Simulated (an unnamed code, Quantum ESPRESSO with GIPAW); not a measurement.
## BaO: NMR parameters from first principles

Wanted: NMR shieldings for each site of BaO.

Calculated with Quantum ESPRESSO with GIPAW 8.0dev (patched build); DFT, PBE, plane-wave PAW (pslibrary 1.0.0 recipes), scalar-relativistic, GIPAW; a patched development version of the program.

The database entry behind the starting cell differs from later determinations by our own check (about 0.7 % short), so it need not match the best structure at ambient conditions.

### Step 1. Starting point

It takes space group Fm-3m (No. 225, cubic). Conventional cell: a = 5.500 Å, b = 5.500 Å, c = 5.500 Å, α = 90.00°, β = 90.00°, γ = 90.00°. Nearest to Ba lie 6 O at 2.75 Å. O has 6 Ba at 2.75 Å nearest. Farther neighbours and most contacts between anions are not listed.

Structure file:

```cif
data_structure
_symmetry_space_group_name_H-M 'Fm-3m'
_symmetry_Int_Tables_number 225
_cell_length_a 5.5000
_cell_length_b 5.5000
_cell_length_c 5.5000
_cell_angle_alpha 90.000
_cell_angle_beta 90.000
_cell_angle_gamma 90.000
_cell_volume 166.38
loop_
_atom_site_label
_atom_site_type_symbol
_atom_site_symmetry_multiplicity
_atom_site_Wyckoff_symbol
_atom_site_fract_x
_atom_site_fract_y
_atom_site_fract_z
_atom_site_occupancy
Ba1 Ba 4 a 0.00000 0.00000 0.00000 1
O1 O 4 b 0.50000 0.00000 0.00000 1
```

The cell is an entry of the Crystallography Open Database; it need not be the form that is stable at ambient conditions.

### Step 2. The SCF step

First the ground state. The response equations take the occupied wavefunctions as exact, so conv_thr is set much tighter than for an energy. No empty states are asked for: the response is solved without them. The mesh has a spacing of 0.22 Å⁻¹ at most. The PAW files were made with ld1.x from the pslibrary 1.0.0 recipes, with GIPAW reconstruction switched on.

Contents of scf.in:

```
&control
  calculation = 'scf'
  prefix = 'x'
  outdir = './tmp/'
  pseudo_dir = './'
/
&system
  ibrav = 0
  nat = 2
  ntyp = 2
  ecutwfc = 55
  ecutrho = 330
  nbnd = 8
/
&electrons
  conv_thr = 1.0d-10
  mixing_beta = 0.7
  electron_maxstep = 100
/
ATOMIC_SPECIES
  Ba 137.327 Ba.pbe-spn-kjpaw_psl.1.0.0-gipaw.UPF
  O 15.999 O.pbe-n-kjpaw_psl.1.0.0-gipaw.UPF
CELL_PARAMETERS angstrom
  0.00000000 2.75000000 2.75000000
  2.75000000 0.00000000 2.75000000
  2.75000000 2.75000000 0.00000000
ATOMIC_POSITIONS crystal
  Ba 0.00000000 0.00000000 0.00000000
  O 0.50000000 0.50000000 0.50000000
K_POINTS automatic
  9 9 9 0 0 0
```

Launch:

```
$ mpirun -np 4 pw.x -nk 4 -in scf.in > scf.out
```

The program printed:

```text
[...]
as large as its charge; the limit is 4.5
     Functions over the limit replaced by smooth ones with the moment of the charge, as mend_augmentation asks: 4
     This moves results (see INPUT_PW). Waves and levels in the save fit builds from 8.0dev_s219 on
     using ibrav=0 with symmetry is DISCOURAGED, use correct ibrav instead

     bravais-lattice index     =            0
     lattice parameter (alat)  =       7.3493  a.u.
     unit-cell volume          =     280.6885 (a.u.)^3
     number of atoms/cell      =            2
     number of atomic types    =            2
     number of electrons       =        16.00
     number of Kohn-Sham states=            8
     kinetic-energy cutoff     =      55.0000  Ry
     charge density cutoff     =     330.0000  Ry
     scf convergence threshold =      1.0E-10
     mixing beta               =       0.7000
     number of iterations used =            8  plain     mixing
     Exchange-correlation= SLA-PW-PBX-PBC
                           (   1   4   3   4   0   0   0)
[...]
Ba               10.00   137.32700     Ba( 1.00)
     O                 6.00    15.99900     O ( 1.00)

     48 Sym. Ops., with inversion, found
[...]
number of k points=    35
[...]
Dense  grid:    28475 G-vectors     FFT dimensions: (  45,  45,  45)

     Smooth grid:    15473 G-vectors     FFT dimensions: (  36,  36,  36)

     Check: negative core charge=   -0.000002

     Initial potential from superposition of free atoms

     starting charge      15.9830, renormalised to      16.0000
     Starting wfcs are    9 randomized atomic wfcs

     Self-consistent Calculation

     iteration #  1     ecut=    55.00 Ry     beta= 0.70
     Davidson diagonalization with overlap
     ethr =  1.00E-02,  avg # of iterations =  1.0

     total energy              =    -477.24639486 Ry
     estimated scf accuracy    <       1.16161608 Ry

     iteration #  2     ecut=    55.00 Ry     beta= 0.70
     Davidson diagonalization with overlap
     ethr =  7.26E-03,  avg # of iterations =  6.2

     total energy              =    -477.46269717 Ry
     estimated scf accuracy    <       4.62378934 Ry

     iteration #  3     ecut=    55.00 Ry     beta= 0.70
     Davidson diagonalization with overlap
     ethr =  7.26E-03,  avg # of iterations =  5.1

     total energy              =    -477.66163913 Ry
     estimated scf accuracy    <       0.37189659 Ry

[...]
total energy              =    -478.05946479 Ry
[...]
iteration # 55     ecut=    55.00 Ry     beta= 0.70
     Davidson diagonalization with overlap
     ethr =  1.05E-12,  avg # of iterations =  1.0

     total energy              =    -478.05946479 Ry
     estimated scf accuracy    <          1.2E-10 Ry

     iteration # 56     ecut=    55.00 Ry     beta= 0.70
     Davidson diagonalization with overlap
     ethr =  7.51E-13,  avg # of iterations =  1.3

     End of self-consistent calculation
     [one-electron energies left out]

!    total energy              =    -478.05946479 Ry
     total all-electron energy =    -16421.999330 Ry
     estimated scf accuracy    <          6.2E-11 Ry

     The total energy is the sum of the following terms:
     one-electron contribution =      -7.55420118 Ry
     hartree contribution      =      14.49833725 Ry
     xc contribution           =     -27.88827350 Ry
     ewald contribution        =     -72.57513316 Ry
     one-center paw contrib.   =    -384.54019419 Ry

     convergence has been achieved in  56 iterations
[...]
JOB DONE.
```

Wall time 21 s (4 MPI ranks of Arm Neoverse V2, shared host); peak memory 0.42 GiB; 82 s of CPU time.

It converged in 56 cycles to an estimated accuracy of 6e-11 Ry, on 35 irreducible k-points.

### Step 3. GIPAW: job nmr

A uniform field breaks periodicity, so gipaw.x applies it as a wave of small q and takes the limit. It solves for the first-order states, builds the induced current and gets the field at each nucleus by Biot–Savart; the PAW spheres add what the smooth waves miss near the nuclei. pawproj makes the reconstruction use the PAW data sets' own projectors.

Contents of nmr.in:

```
&inputgipaw
  job = 'nmr'
  prefix = 'x'
  tmp_dir = './tmp/'
  restart_mode = 'from_scratch'
  verbosity = 'low'
  q_gipaw = 0.01
  spline_ps = .true.
  conv_threshold = 1.0d-11
  use_nmr_macroscopic_shape = .false.
  pawproj(1) = .true.
  pawproj(2) = .true.
/
```

Launch:

```
$ mpirun -np 4 gipaw.x -in nmr.in > nmr.out
```

The program printed:

```text
[banner, memory and clock lines left out]
[a note of our patched build left out]

     Parallelizing q-star over 1 images

     IMPORTANT: XC functional enforced from input :
     Exchange-correlation= PBE
                           (   1   4   3   4   0   0   0)
     Any further DFT definition will be discarded
     Please, verify this is what you really want

     In Ba.pbe-spn-kjpaw_psl.1.0.0-gipaw.UPF the largest augmentation function (projectors 4 and 5, L = 2) is 15.9 times
     as large as its charge; the limit is 4.5
     Functions over the limit replaced by smooth ones with the moment of the charge, as in the saved run: 4

     Check: negative core charge=   -0.000002
[...]
projs nearly linearly dependent: l=0  n1,n2= 1, 2  s=  0.99046270
[...]
alpha_pv=     51.7164 eV

     spline_ps is .false., expect some extrapolation errors

     q-space interpolation up to    66.00 Rydberg

     GIPAW job: nmr
     NMR macroscopic correction: no
[...]
Computing the magnetic susceptibility     isolve=0    ethr=  0.1000E-10
     Starting from scratch
     k-point #    1 of    35      pool #  1    cpu time:       0.6
[...]
End of magnetic susceptibility calculation

     f-sum rule (1st term):
           -18.3639         -0.0000         -0.0000
            -0.0000        -18.3639         -0.0000
            -0.0000         -0.0000        -18.3639

     f-sum rule (2nd term):
             0.1359         -0.0000         -0.0000
            -0.0000          0.1359         -0.0000
            -0.0000         -0.0000          0.1359

     f-sum rule (should be   -18.2281):
           -18.2280         -0.0000         -0.0000
            -0.0000        -18.2280         -0.0000
            -0.0000         -0.0000        -18.2280

[... susceptibilities left out ...]
     Contributions to the NMR chemical shifts: -------------------------------

     Macroscopic shape contribution in ppm:                    0.00
             0.0000          0.0000          0.0000
             0.0000          0.0000          0.0000
             0.0000          0.0000          0.0000

     Core contribution in ppm:

     Atom  1  Ba  pos: (  0.000000  0.000000  0.000000)  core sigma:        6129.78
     Atom  2  O   pos: (  0.707107  0.707107  0.707107)  core sigma:         271.07

     Bare contribution in ppm:

     Atom  1  Ba  pos: (  0.000000  0.000000  0.000000)  bare sigma:          79.88
[...]
Atom  2  O   pos: (  0.707107  0.707107  0.707107)  bare sigma:        -145.07
[...]
Diamagnetic contribution in ppm:

     Atom  1  Ba  pos: (  0.000000  0.000000  0.000000)  dia sigma:         -38.79
[...]
Atom  2  O   pos: (  0.707107  0.707107  0.707107)  dia sigma:          16.80
[...]
Paramagnetic contribution in ppm:

     Atom  1  Ba  pos: (  0.000000  0.000000  0.000000)  para sigma:       -4160.41
[...]
Atom  2  O   pos: (  0.707107  0.707107  0.707107)  para sigma:        -398.11
[...]
Paramagnetic US occ-occ contribution in ppm:

     Atom  1  Ba  pos: (  0.000000  0.000000  0.000000)  para_oo sigma:          -9.10
[...]
Atom  2  O   pos: (  0.707107  0.707107  0.707107)  para_oo sigma:           2.36
[...]
Paramagnetic US L_R Q_R contribution in ppm:

     Atom  1  Ba  pos: (  0.000000  0.000000  0.000000)  para_lq sigma:        2421.91
[...]
Atom  2  O   pos: (  0.707107  0.707107  0.707107)  para_lq sigma:        -218.91
[...]
Total NMR chemical shifts in ppm: ---------------------------------------
     (adopting the Simpson convention for anisotropy and asymmetry)-----------

     Atom  1  Ba  pos: (  0.000000  0.000000  0.000000)  Total sigma:        4423.27
          4423.2736          0.0000         -0.0000
             0.0000       4423.2736         -0.0000
            -0.0000         -0.0000       4423.2736

     Ba      1    anisotropy:      0.00    eta:    0.0000
[...]
Atom  2  O   pos: (  0.707107  0.707107  0.707107)  Total sigma:        -471.84
          -471.8426          0.0000          0.0000
             0.0000       -471.8426         -0.0000
             0.0000         -0.0000       -471.8426

     O       2    anisotropy:      0.00    eta:    0.0000
[...]
```

Run time: 64 s. Hardware: 4 MPI ranks; peak memory 0.28 GiB; 4.3 min of CPU time.

The f-sum rule is met to 1.0e-4 of 18.2 (5.5e-4 %). Converged shieldings require that this miss be small, but a small miss does not prove them. This build smooths some augmentation functions of the files as it reads them, which, it says, moves results; by how much was not measured here.

From the symmetric part of each tensor, with principal values σ11 ≤ σ22 ≤ σ33: σ_iso is their mean, the span is σ33 − σ11 and the skew 3(σ_iso − σ22)/span. (gipaw.x prints an anisotropy in another convention.)

```tsv
site	atom no.	atoms in cell	σ_iso (ppm)	span (ppm)	skew
Ba	1	1	4423	0	-
O	2	1	-471.8	0.0	-
```

The macroscopic shape term is switched off. For a spherical sample the valence susceptibility of this run would add about 5 ppm to every site, a rough estimate, since the susceptibility converges slowly and lacks part of the PAW terms. Differences within the crystal don't depend on it, but shieldings of different compounds can't be compared to better than a few ppm without it.

Ba and O sit on cubic site symmetry, where the tensor must be isotropic.

The quadrupolar nuclei (17O and 137Ba) sit on sites where the field gradient vanishes by symmetry, so they have no quadrupolar coupling.

### Step 4. NMR parameters by site

Covalently bonded atoms count as neighbours within 1.18 times the sum of their radii. Otherwise a cation's neighbours lie within 1.2 times its shortest bond (1.3 for large cations, each anion's radius taken off where they differ), and an anion's are the cations that count it.

```tsv
site	atom no.	atoms in cell	surroundings	bonds (Å)	σ_iso (ppm)
Ba	1	1	BaO6	2.750	4423
O	2	1	bound to Ba6	2.750	-471.8
```

### Step 5. What the settings change

Each row names what was changed: another mesh tests the sampling of the zone; another functional shows how far the paramagnetic term hangs on the exchange-correlation form; another cutoff tests the basis.

Changes of σ_iso (ppm) against the run above (PBE, cutoffs 55 and 330 Ry, mesh 9×9×9, 5.6 min). Times are CPU times of pw.x and gipaw.x together, on 4 MPI ranks of Arm Neoverse V2, shared host; on a shared host they are rough.

```tsv
run	CPU time	f-sum miss	Ba	O
mesh 11×11×11	8.8 min	2.0e-4	+0.2	+0.0
LDA	4.8 min	2.0e-4	-112.7	-41.4
cutoffs 40 and 330 Ry (coarse on purpose)	3.9 min	0.0072	+2.4	+2.2
mesh 6×6×6 (coarse on purpose)	2.8 min	0.0031	-5.0	-1.0
Wu-Cohen	5.4 min	2.0e-4	-57.6	-27.4
```

The largest move is -112.7 ppm, on Ba, from LDA.

### Step 6. Summary of results

```yaml
17o_shielding_without_shape_term: -471.8 ppm
137ba_shielding_without_shape_term: 4423 ppm
```

17O has one site (bound to Ba6), with isotropic shielding -471.8 ppm (shape term left out). A shift needs a reference, δ = σ_ref − σ, fixed on measured compounds; with this compound left out, the line does not reach these shieldings, so none is given. Going to mesh 11×11×11 changes no isotropic shielding by more than 0.18 ppm, so the main run is converged in that respect. A higher cutoff was not carried through on these files. The cheaper run with cutoffs 40 and 330 Ry takes about 70 % of the time and is off by 2.2 ppm on O. The largest change with the functional is 112.7 ppm in absolute shielding; part of that drops out once each functional has its own reference line. Spin-orbit coupling is missing, which matters for Ba. The scalar-relativistic files are used with non-relativistic response operators, which weighs most on the heavy atoms' own shieldings. This build of gipaw.x prints that it is not audited and that its numbers are no references by themselves. It also reports spline_ps as false although the input sets it; why was not traced.

[Banner, clock, file and message-heading lines were taken out of the pw.x and gipaw.x logs.]

[Logs are printed without paths, hosts, clocks, repeated set-up lines and the standing remarks that a program may print on its own settings, such as how far it seeks lower states.]

[Hosts, paths, dates, database ids (printed as entryN), source tags and the programs' standing remarks are cut or masked in the printed files.]

[Where no reference line passes its bar on scatter, no shift is given, so a measured shift of this compound may stand uncompared.]
